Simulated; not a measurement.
# Which magnetic ion is it?

A crystal has the composition MSb2O6, where M is a 3d element. A calculation (PBE+U, spin-orbit coupling in second variation) gives:

| Item | Value |
| --- | --- |
| S | 5/2 |
| g | ⊥ 2.0018, ∥ 2.0016 |
| D, with anisotropic exchange | +0.0583 cm⁻¹ (+1.75 GHz) |
| moment in its sphere | 4.33 μB |

Q: Name the magnetic ion and its oxidation state.

The crystal is MnSb2O6, space group P-31m. The spin sits on Mn, with 6 O at 2.24 Å round it. With the usual charges of the other elements M must be +2. The high-spin ion of that charge with S = 5/2 in this row is Mn²⁺ high-spin d⁵. Low-spin ions are left aside. The shift from the free-electron value is small, as for a half-filled shell without orbital momentum.

Measured cost: 82 s on 2 threads of Arm Neoverse V2, shared host (SCF, magnetic anisotropy and fields at the nuclei, PBE+U, spin-polarised, MnSb2O6, 9 atoms, k-mesh 4×4×4, cutoff 420 eV).

[Hosts, paths, dates, database ids (printed as entryN), source tags and the programs' standing remarks are cut or masked in the printed files.]
